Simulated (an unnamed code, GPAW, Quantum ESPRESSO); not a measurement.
# ZrO2: valence-band photoemission, part 6 of 8

Aim: the valence spectrum of ZrO2 from He I to hard X-rays, and which orbitals make each feature.

unnamed code, Quantum ESPRESSO 7.5 and GPAW 26.7.0; DFT, LDA, plane-wave PAW, default files, scalar-relativistic (the session's first sound run).

So far. Step 3 (With PBEsol): At this level the gap is 3.32 eV on the path. Step 4 (Quantum ESPRESSO: self-consistent run): At this level the gap is 3.28 eV on the k-mesh of the self-consistent run, which can miss the band edges.

The database entry behind the starting cell differs from later determinations by our own check (about 0.5 % short), so it need not match the best structure at ambient conditions.

## Step 7: Quantum ESPRESSO: bands

Level of this step: DFT, LDA, plane waves, ultrasoft GBRV pseudopotentials, scalar-relativistic (Quantum ESPRESSO).

The bands are solved at chosen points on the fixed potential.

bands.in

```
&control
  calculation = 'bands'
  prefix = 'pes'
  outdir = './tmp'
  pseudo_dir = './pp'
  verbosity = 'high'
/
&system
  ibrav = 0
  nat = 3
  ntyp = 2
  ecutwfc = 40.0
  ecutrho = 200.0
  occupations = 'smearing'
  nbnd = 22
  smearing = 'fd'
  degauss = 0.00147
/
&electrons
  conv_thr = 3e-09
  mixing_beta = 0.5
  electron_maxstep = 120
  diago_full_acc = .true.
/
ATOMIC_SPECIES
Zr 91.2240 zr_lda_v1.uspp.F.UPF
O 15.9990 o_lda_v1.2.uspp.F.UPF
CELL_PARAMETERS angstrom
 0.000000000 2.535000000 2.535000000
 2.535000000 0.000000000 2.535000000
 2.535000000 2.535000000 0.000000000
ATOMIC_POSITIONS crystal
Zr 0.000000000 0.000000000 0.000000000
O 0.750000000 0.750000000 0.750000000
O 0.250000000 0.250000000 0.250000000
K_POINTS crystal
92
 0.00000000 0.00000000 0.00000000 1
 0.03333333 0.00000000 0.03333333 1
 0.06666667 0.00000000 0.06666667 1
 0.10000000 0.00000000 0.10000000 1
 0.13333333 0.00000000 0.13333333 1
 0.16666667 0.00000000 0.16666667 1
 ! [... 84 more points ...]
 0.50000000 0.01666667 0.51666667 1
 0.50000000 0.00000000 0.50000000 1
```

On the command line:

```sh
OMP_NUM_THREADS=1 mpirun -n 2 pw.x -nk 2 -in bands.in > bands.out
```

Log:

```text
[banner, memory and clock lines left out]
Program PWSCF v.7.5 starts

          URL

     Atomic positions and unit cell read from directory:
     ./tmp/pes.save/

     Message from routine setup:
     using ibrav=0 with symmetry is DISCOURAGED, use correct ibrav instead

     G-vector sticks info

     bravais-lattice index     =            0
     lattice parameter (alat)  =       6.7747  a.u.
     unit-cell volume          =     219.8672 (a.u.)^3
     number of atoms/cell      =            3
     number of atomic types    =            2
     number of electrons       =        24.00
     number of Kohn-Sham states=           22
     kinetic-energy cutoff     =      40.0000  Ry
     charge density cutoff     =     200.0000  Ry
     Exchange-correlation= SLA  PZ   NOGX NOGC
                           (   1   1   0   0   0   0   0)

     celldm(1)=   6.774727  celldm(2)=   0.000000  celldm(3)=   0.000000
     celldm(4)=   0.000000  celldm(5)=   0.000000  celldm(6)=   0.000000

     crystal axes: (cart. coord. in units of alat)
               a(1) = (   0.000000   0.707107   0.707107 )
               a(2) = (   0.707107   0.000000   0.707107 )
               a(3) = (   0.707107   0.707107   0.000000 )

     reciprocal axes: (cart. coord. in units 2 pi/alat)
               b(1) = ( -0.707107  0.707107  0.707107 )
               b(2) = (  0.707107 -0.707107  0.707107 )
               b(3) = (  0.707107  0.707107 -0.707107 )

     PseudoPot. # 1 for Zr read from file:
     ./pp/zr_lda_v1.uspp.F.UPF
     Pseudo is Ultrasoft + core correction, Zval = 12.0
     Generated by new atomic code, or converted to UPF format
     Using radial grid of  887 points,  6 beta functions with:
                l(1) =   0
                l(2) =   0
                l(3) =   1
                l(4) =   1
                l(5) =   2
                l(6) =   2
     Q(r) pseudized with  6 coefficients,  rinner =    1.200   1.200   1.200
                                                       1.200   1.200

     PseudoPot. # 2 for O  read from file:
     ./pp/o_lda_v1.2.uspp.F.UPF
     Pseudo is Ultrasoft + core correction, Zval =  6.0
     Generated by new atomic code, or converted to UPF format
     Using radial grid of  737 points,  5 beta functions with:
                l(1) =   0
                l(2) =   0
                l(3) =   1
                l(4) =   1
                l(5) =   2
     Q(r) pseudized with  8 coefficients,  rinner =    0.900   0.900   0.900
                                                       0.900   0.900

     atomic species   valence    mass     pseudopotential
     Zr               12.00    91.22400     Zr( 1.00)
     O                 6.00    15.99900     O ( 1.00)

     48 Sym. Ops., with inversion, found

                                    s                        frac. trans.

      isym =  1     identity

 cryst.   s( 1) = (     1          0          0      )
                  (     0          1          0      )
                  (     0          0          1      )

 cart.    s( 1) = (  1.0000000 -0.0000000  0.0000000 )
                  ( -0.0000000  1.0000000  0.0000000 )
                  ( -0.0000000  0.0000000  1.0000000 )

      isym =  2     180 deg rotation - cart. axis [0,0,1]

 cryst.   s( 2) = (     0          1         -1      )
                  (     1          0         -1      )
                  (     0          0         -1      )

 cart.    s( 2) = ( -1.0000000  0.0000000  0.0000000 )
                  (  0.0000000 -1.0000000  0.0000000 )
                  (  0.0000000 -0.0000000  1.0000000 )

      isym =  3     180 deg rotation - cart. axis [0,1,0]

 cryst.   s( 3) = (     0         -1          1      )
                  (     0         -1          0      )
                  (     1         -1          0      )

 cart.    s( 3) = ( -1.0000000 -0.0000000 -0.0000000 )
                  (  0.0000000  1.0000000 -0.0000000 )
                  (  0.0000000  0.0000000 -1.0000000 )

      isym =  4     180 deg rotation - cart. axis [1,0,0]

 cryst.   s( 4) = (    -1          0          0      )
                  (    -1          0          1      )
                  (    -1          1          0      )

 cart.    s( 4) = (  1.0000000  0.0000000 -0.0000000 )
                  ( -0.0000000 -1.0000000 -0.0000000 )
                  ( -0.0000000 -0.0000000 -1.0000000 )

      isym =  5     180 deg rotation - cart. axis [1,1,0]

 cryst.   s( 5) = (    -1          0          1      )
[...]
cart.    s( 5) = ( -0.0000000  1.0000000 -0.0000000 )
[...]
isym =  6     180 deg rotation - cart. axis [1,-1,0]

 cryst.   s( 6) = (     0         -1          0      )
[...]
cart.    s( 6) = (  0.0000000 -1.0000000 -0.0000000 )
[...]
isym =  7      90 deg rotation - cart. axis [0,0,-1]

 cryst.   s( 7) = (     0          1          0      )
[...]
cart.    s( 7) = (  0.0000000  1.0000000  0.0000000 )
[...]
isym =  8      90 deg rotation - cart. axis [0,0,1]

 cryst.   s( 8) = (     1          0         -1      )
[...]
cart.    s( 8) = ( -0.0000000 -1.0000000  0.0000000 )
[...]
isym =  9     180 deg rotation - cart. axis [1,0,1]

 cryst.   s( 9) = (    -1          1          0      )
[...]
cart.    s( 9) = (  0.0000000  0.0000000  1.0000000 )
[...]
isym = 10     180 deg rotation - cart. axis [-1,0,1]

 cryst.   s(10) = (     0          0         -1      )
[...]
cart.    s(10) = ( -0.0000000  0.0000000 -1.0000000 )
[...]
isym = 11      90 deg rotation - cart. axis [0,1,0]

 cryst.   s(11) = (     0          0          1      )
[...]
cart.    s(11) = ( -0.0000000 -0.0000000  1.0000000 )
[...]
isym = 12      90 deg rotation - cart. axis [0,-1,0]

 cryst.   s(12) = (     1         -1          0      )
[...]
cart.    s(12) = (  0.0000000 -0.0000000 -1.0000000 )
[...]
isym = 13     180 deg rotation - cart. axis [0,1,1]

 cryst.   s(13) = (     1          0          0      )
[...]
cart.    s(13) = ( -1.0000000  0.0000000 -0.0000000 )
[...]
isym = 14     180 deg rotation - cart. axis [0,1,-1]

 cryst.   s(14) = (    -1          0          0      )
[...]
cart.    s(14) = ( -1.0000000 -0.0000000  0.0000000 )
[...]
isym = 15      90 deg rotation - cart. axis [-1,0,0]

 cryst.   s(15) = (     0         -1          1      )
[...]
negative rho (up, down):  6.490E-02 0.000E+00
     Starting wfcs are   21 randomized atomic wfcs +    1 random wfcs

     Band Structure Calculation
     Davidson diagonalization with overlap

     Computing kpt #:     1  of    46 on this pool

     Computing kpt #:     2  of    46 on this pool

     Computing kpt #:     3  of    46 on this pool

     Computing kpt #:     4  of    46 on this pool

     Computing kpt #:     5  of    46 on this pool

     Computing kpt #:     6  of    46 on this pool

     Computing kpt #:     7  of    46 on this pool

     Computing kpt #:     8  of    46 on this pool

     Computing kpt #:     9  of    46 on this pool

     Computing kpt #:    10  of    46 on this pool

     Computing kpt #:    11  of    46 on this pool

     Computing kpt #:    12  of    46 on this pool

     Computing kpt #:    13  of    46 on this pool

     Computing kpt #:    14  of    46 on this pool

     Computing kpt #:    15  of    46 on this pool

     Computing kpt #:    16  of    46 on this pool

[...]
Computing kpt #:    39  of    46 on this pool

     Computing kpt #:    40  of    46 on this pool

     Computing kpt #:    41  of    46 on this pool

     Computing kpt #:    42  of    46 on this pool

     Computing kpt #:    43  of    46 on this pool

     Computing kpt #:    44  of    46 on this pool

     Computing kpt #:    45  of    46 on this pool

     Computing kpt #:    46  of    46 on this pool

     ethr =  1.25E-11,  avg # of iterations = 31.4

     End of band structure calculation

          k = 0.0000 0.0000 0.0000 (   941 PWs)   bands (ev):

   -35.7418 -13.6263 -13.6263 -13.6263  -5.8942  -3.1611   6.7280   6.7280
     6.7280  11.5338  11.5338  11.5338  15.3648  15.3648  18.5547  21.6310
    21.6310  21.6310  26.2466  26.2466  26.2466  34.6806

          k = 0.0000 0.0471-0.0000 (   941 PWs)   bands (ev):

   -35.7410 -13.6366 -13.6285 -13.6285  -5.8707  -3.1791   6.7417   6.7417
     6.7754  11.4226  11.5379  11.5379  15.3778  15.4191  18.6108  21.5826
    21.5826  21.6098  26.2169  26.2947  26.2947  34.7910

          k = 0.0000 0.0943-0.0000 (   933 PWs)   bands (ev):

   -35.7388 -13.6667 -13.6347 -13.6347  -5.8012  -3.2317   6.7824   6.7824
     6.9155  11.1172  11.5488  11.5488  15.4163  15.5585  18.7714  21.4456
    21.4456  21.5458  26.1426  26.4317  26.4317  35.0795

          k =-0.0000 0.1414 0.0000 (   937 PWs)   bands (ev):

   -35.7352 -13.7145 -13.6449 -13.6449  -5.6887  -3.3146   6.8503   6.8503
     7.1433  10.6774  11.5633  11.5633  15.4796  15.7359  19.0144  21.2408
    21.2408  21.4381  26.0604  26.6390  26.6390  34.8666

          k =-0.0000 0.1886 0.0000 (   937 PWs)   bands (ev):

   -35.7304 -13.7770 -13.6585 -13.6585  -5.5379  -3.4217   6.9448   6.9448
     7.4508  10.1597  11.5762  11.5762  15.5661  15.9121  19.3118  20.9936
    20.9936  21.2855  26.0139  26.8944  26.8944  34.2007

          k = 0.0000 0.2357-0.0000 (   929 PWs)   bands (ev):

   -35.7246 -13.8502 -13.6748 -13.6748  -5.3549  -3.5459   7.0656   7.0656
     7.8284   9.6056  11.5806  11.5806  15.6734  16.0621  19.6402  20.7283
    20.7283  21.0870  26.0383  27.1770  27.1770  33.4908

          k =-0.0000 0.2828 0.0000 (   942 PWs)   bands (ev):

   -35.7181 -13.9302 -13.6932 -13.6932  -5.1469  -3.6799   7.2117   7.2117
     8.2650   9.0434  11.5687  11.5687  15.7987  16.1700  19.9906  20.4658
    20.4658  20.8421  26.1503  27.4688  27.4688  32.7730

          k =-0.0000 0.3300 0.0000 (   950 PWs)   bands (ev):

   -35.7111 -14.0129 -13.7129 -13.7129  -4.9218  -3.8168   7.3818   7.3818
     8.4932   8.7488  11.5329  11.5329  15.9379  16.2259  20.2226  20.2226
    20.3701  20.5519  26.3458  27.7548  27.7548  32.0731

          k = 0.0000 0.3771-0.0000 (   950 PWs)   bands (ev):

[...]
20.2197  20.7945  26.6033  28.0224  28.0224  31.4102

          k = 0.0000 0.4243-0.0000 (   938 PWs)   bands (ev):

[...]
19.8524  21.2791  26.8923  28.2609  28.2609  30.7995

          k = 0.0000 0.4714-0.0000 (   950 PWs)   bands (ev):

[...]
19.7027  21.8327  27.1790  28.4627  28.4627  30.2544

          k =-0.0000 0.5185 0.0000 (   950 PWs)   bands (ev):

[...]
19.6070  22.4575  27.4258  28.6237  28.6237  29.6005

          k =-0.0000 0.5657 0.0000 (   942 PWs)   bands (ev):

[...]
19.5436  23.1509  27.5552  28.7199  28.7433  28.7433

          k =-0.0000 0.6128 0.0000 (   950 PWs)   bands (ev):

[...]
19.5055  23.9072  27.2490  28.2318  28.8242  28.8242

          k = 0.0000 0.6600-0.0000 (   942 PWs)   bands (ev):

[...]
19.4859  24.7175  26.4563  28.1930  28.8704  28.8704

          k = 0.0000 0.7071 0.0000 (   950 PWs)   bands (ev):

[...]
19.4800  25.4940  25.6605  28.2054  28.8852  28.8852

          k = 0.0118 0.7071 0.0118 (   942 PWs)   bands (ev):

[...]
k = 0.0236 0.7071 0.0236 (   942 PWs)   bands (ev):

[...]
k = 0.0354 0.7071 0.0354 (   950 PWs)   bands (ev):

[...]
k = 0.0471 0.7071 0.0471 (   950 PWs)   bands (ev):

[...]
k = 0.0589 0.7071 0.0589 (   950 PWs)   bands (ev):

[...]
k = 0.0707 0.7071 0.0707 (   954 PWs)   bands (ev):

[...]
k = 0.0825 0.7071 0.0825 (   954 PWs)   bands (ev):

[...]
k = 0.0943 0.7071 0.0943 (   952 PWs)   bands (ev):

[...]
k = 0.1061 0.7071 0.1061 (   952 PWs)   bands (ev):

[...]
k = 0.1179 0.7071 0.1179 (   948 PWs)   bands (ev):

[...]
k = 0.1296 0.7071 0.1296 (   951 PWs)   bands (ev):

[...]
k = 0.1414 0.7071 0.1414 (   951 PWs)   bands (ev):

[...]
k = 0.1532 0.7071 0.1532 (   951 PWs)   bands (ev):

[...]
k = 0.1650 0.7071 0.1650 (   951 PWs)   bands (ev):

[...]
k = 0.4596 0.4596-0.0000 (   945 PWs)   bands (ev):

[...]
k = 0.4243 0.4243-0.0000 (   945 PWs)   bands (ev):

[...]
k = 0.2121 0.2121-0.0000 (   933 PWs)   bands (ev):

[...]
k = 0.1061 0.1061-0.0000 (   933 PWs)   bands (ev):

[...]
21.4715  21.4715  26.0448  26.5689  26.5689  35.3768

          k = 0.0943 0.0943 0.0943 (   932 PWs)   bands (ev):

[...]
21.3633  21.3633  25.8976  26.8114  26.8114  35.0970

          k = 0.1179 0.1179 0.1179 (   923 PWs)   bands (ev):

[...]
21.2423  21.2423  25.7230  27.1146  27.1146  34.7173

          k = 0.1414 0.1414 0.1414 (   926 PWs)   bands (ev):

[...]
21.1184  21.1184  25.5356  27.4739  27.4739  34.3330

          k = 0.1650 0.1650 0.1650 (   932 PWs)   bands (ev):

[...]
8.0376  10.5166  10.7972  10.7972  16.0614  16.0614  19.0033  21.0016
    21.0016  21.0687  25.3584  27.8842  27.8842  33.9659

          k = 0.1886 0.1886 0.1886 (   941 PWs)   bands (ev):

   -35.7133 -14.0557 -13.6689 -13.6689  -5.1060  -3.6571   7.3128   7.3128
     8.3303  10.3196  10.6821  10.6821  16.1315  16.1315  18.7957  20.9001
    20.9001  21.2574  25.2239  28.3390  28.3390  33.6320

          k = 0.2121 0.2121 0.2121 (   938 PWs)   bands (ev):

   -35.7080 -14.1284 -13.6767 -13.6767  -5.0047  -3.6869   7.4195   7.4195
     8.6104  10.1362  10.5873  10.5873  16.1671  16.1671  18.5961  20.8194
    20.8194  21.3971  25.1694  28.8296  28.8296  33.3447

          k = 0.2357 0.2357 0.2357 (   926 PWs)   bands (ev):

   -35.7031 -14.1947 -13.6840 -13.6840  -4.9344  -3.6857   7.5169   7.5169
     8.8650   9.9718  10.5152  10.5152  16.1703  16.1703  18.4392  20.7613
    20.7613  21.4349  25.2207  29.3424  29.3424  33.1171

          k = 0.2593 0.2593 0.2593 (   938 PWs)   bands (ev):

   -35.6987 -14.2523 -13.6905 -13.6905  -4.8948  -3.6581   7.6003   7.6003
[... further rows ...]
```

Numbers from this step:

| Item | Value |
| --- | --- |
| gap on the path | 3.284 eV |
| least direct gap on the path | 3.704 eV |

The electronic bands at the labelled points (eV, zero at the valence-band maximum; v1 is the highest filled band, c1 the lowest empty one):

```csv
point,v4,v3,v2,v1,c1,c2,c3
Γ,-5.35,-0.55,-0.55,-0.55,3.28,3.28,6.47
0.47 of the way,-3.59,-3.33,-0.55,-0.55,3.86,4.14,8.14
X,-3.20,-1.54,-1.54,0.00,3.70,4.73,5.99
0.47 of the way,-3.19,-1.71,-1.46,-0.06,3.83,4.73,6.04
U,-3.14,-2.26,-1.23,-0.34,3.97,4.74,6.30
jump to K,-3.14,-2.26,-1.23,-0.34,3.97,4.74,6.30
0.47 of the way,-2.91,-2.65,-2.31,-0.49,3.77,4.54,6.85
Γ,-5.35,-0.55,-0.55,-0.55,3.28,3.28,6.47
0.53 of the way,-3.75,-1.76,-1.40,-1.40,4.05,4.05,6.71
L,-2.59,-2.52,-1.67,-1.67,3.96,3.96,6.25
0.53 of the way,-3.34,-2.11,-1.21,-1.11,4.10,4.40,6.30
W,-2.42,-2.42,-1.40,-0.21,4.40,4.56,6.42
0.53 of the way,-3.01,-1.78,-1.48,-0.09,3.96,4.71,6.07
X,-3.20,-1.54,-1.54,0.00,3.70,4.73,5.99
```

The electronic bands as a text plot (rows in eV, shown from -6.1 to 6.0 only):

```
    5.7 |            +
    5.2 |
    4.7 |          ++++++++++++++                       +++++++++
    4.2 |    ++++++              ++         +++++  +++++++++++
    3.7 | +++++   +++++++++++++++++++    +++     +++          +++
    3.2 |+++                         ++++
    2.7 |
    2.2 |
    1.7 |
    1.2 |
    0.7 |
    0.2 |            ***                                       **
   -0.3 |******    **   ***    ********                  ******
   -0.8 |**    ****        ****     *******            **
   -1.3 |  *      ***********     **      *****    **************
   -1.8 |   *    *     **    **  **          * *******       ***
   -2.3 |    *  *        **    **             ******* *******
   -2.8 |      *           ******              *** **   *  ****
   -3.3 |     *    ******** ***              **      ***      ***
   -3.8 |     *  **      **** ** *          *        *       *
   -4.3 |    * **               * *        *  ******* ***  **
   -4.8 |  ****  *         **********    *****       ******
   -5.4 |****     *      **        *******                 **
   -5.9 |          ******                                    ****
         Γ           X  U|K            Γ         L        W     X
```

At this level the gap is 3.28 eV on the path.

The path shows an indirect gap of 3.28 eV (valence top at X, conduction bottom at Γ). The least direct gap is 3.70 eV.

(Continued in part 7 of 8.)

[Logs are printed without paths, hosts, clocks, repeated set-up lines and the standing remarks that a program may print on its own settings, such as how far it seeks lower states.]

[Hosts, paths, dates, database ids (printed as entryN), source tags and the programs' standing remarks are cut or masked in the printed files.]

[Maps of the electrostatic potential energy from the unnamed code leave out the sawtooth potential of an applied field or a dipole correction, so their vacuum need not be flat; work functions include it.]

[Peak lists hold at most the 14 tallest peaks of each spectrum; further lines can be left out.]
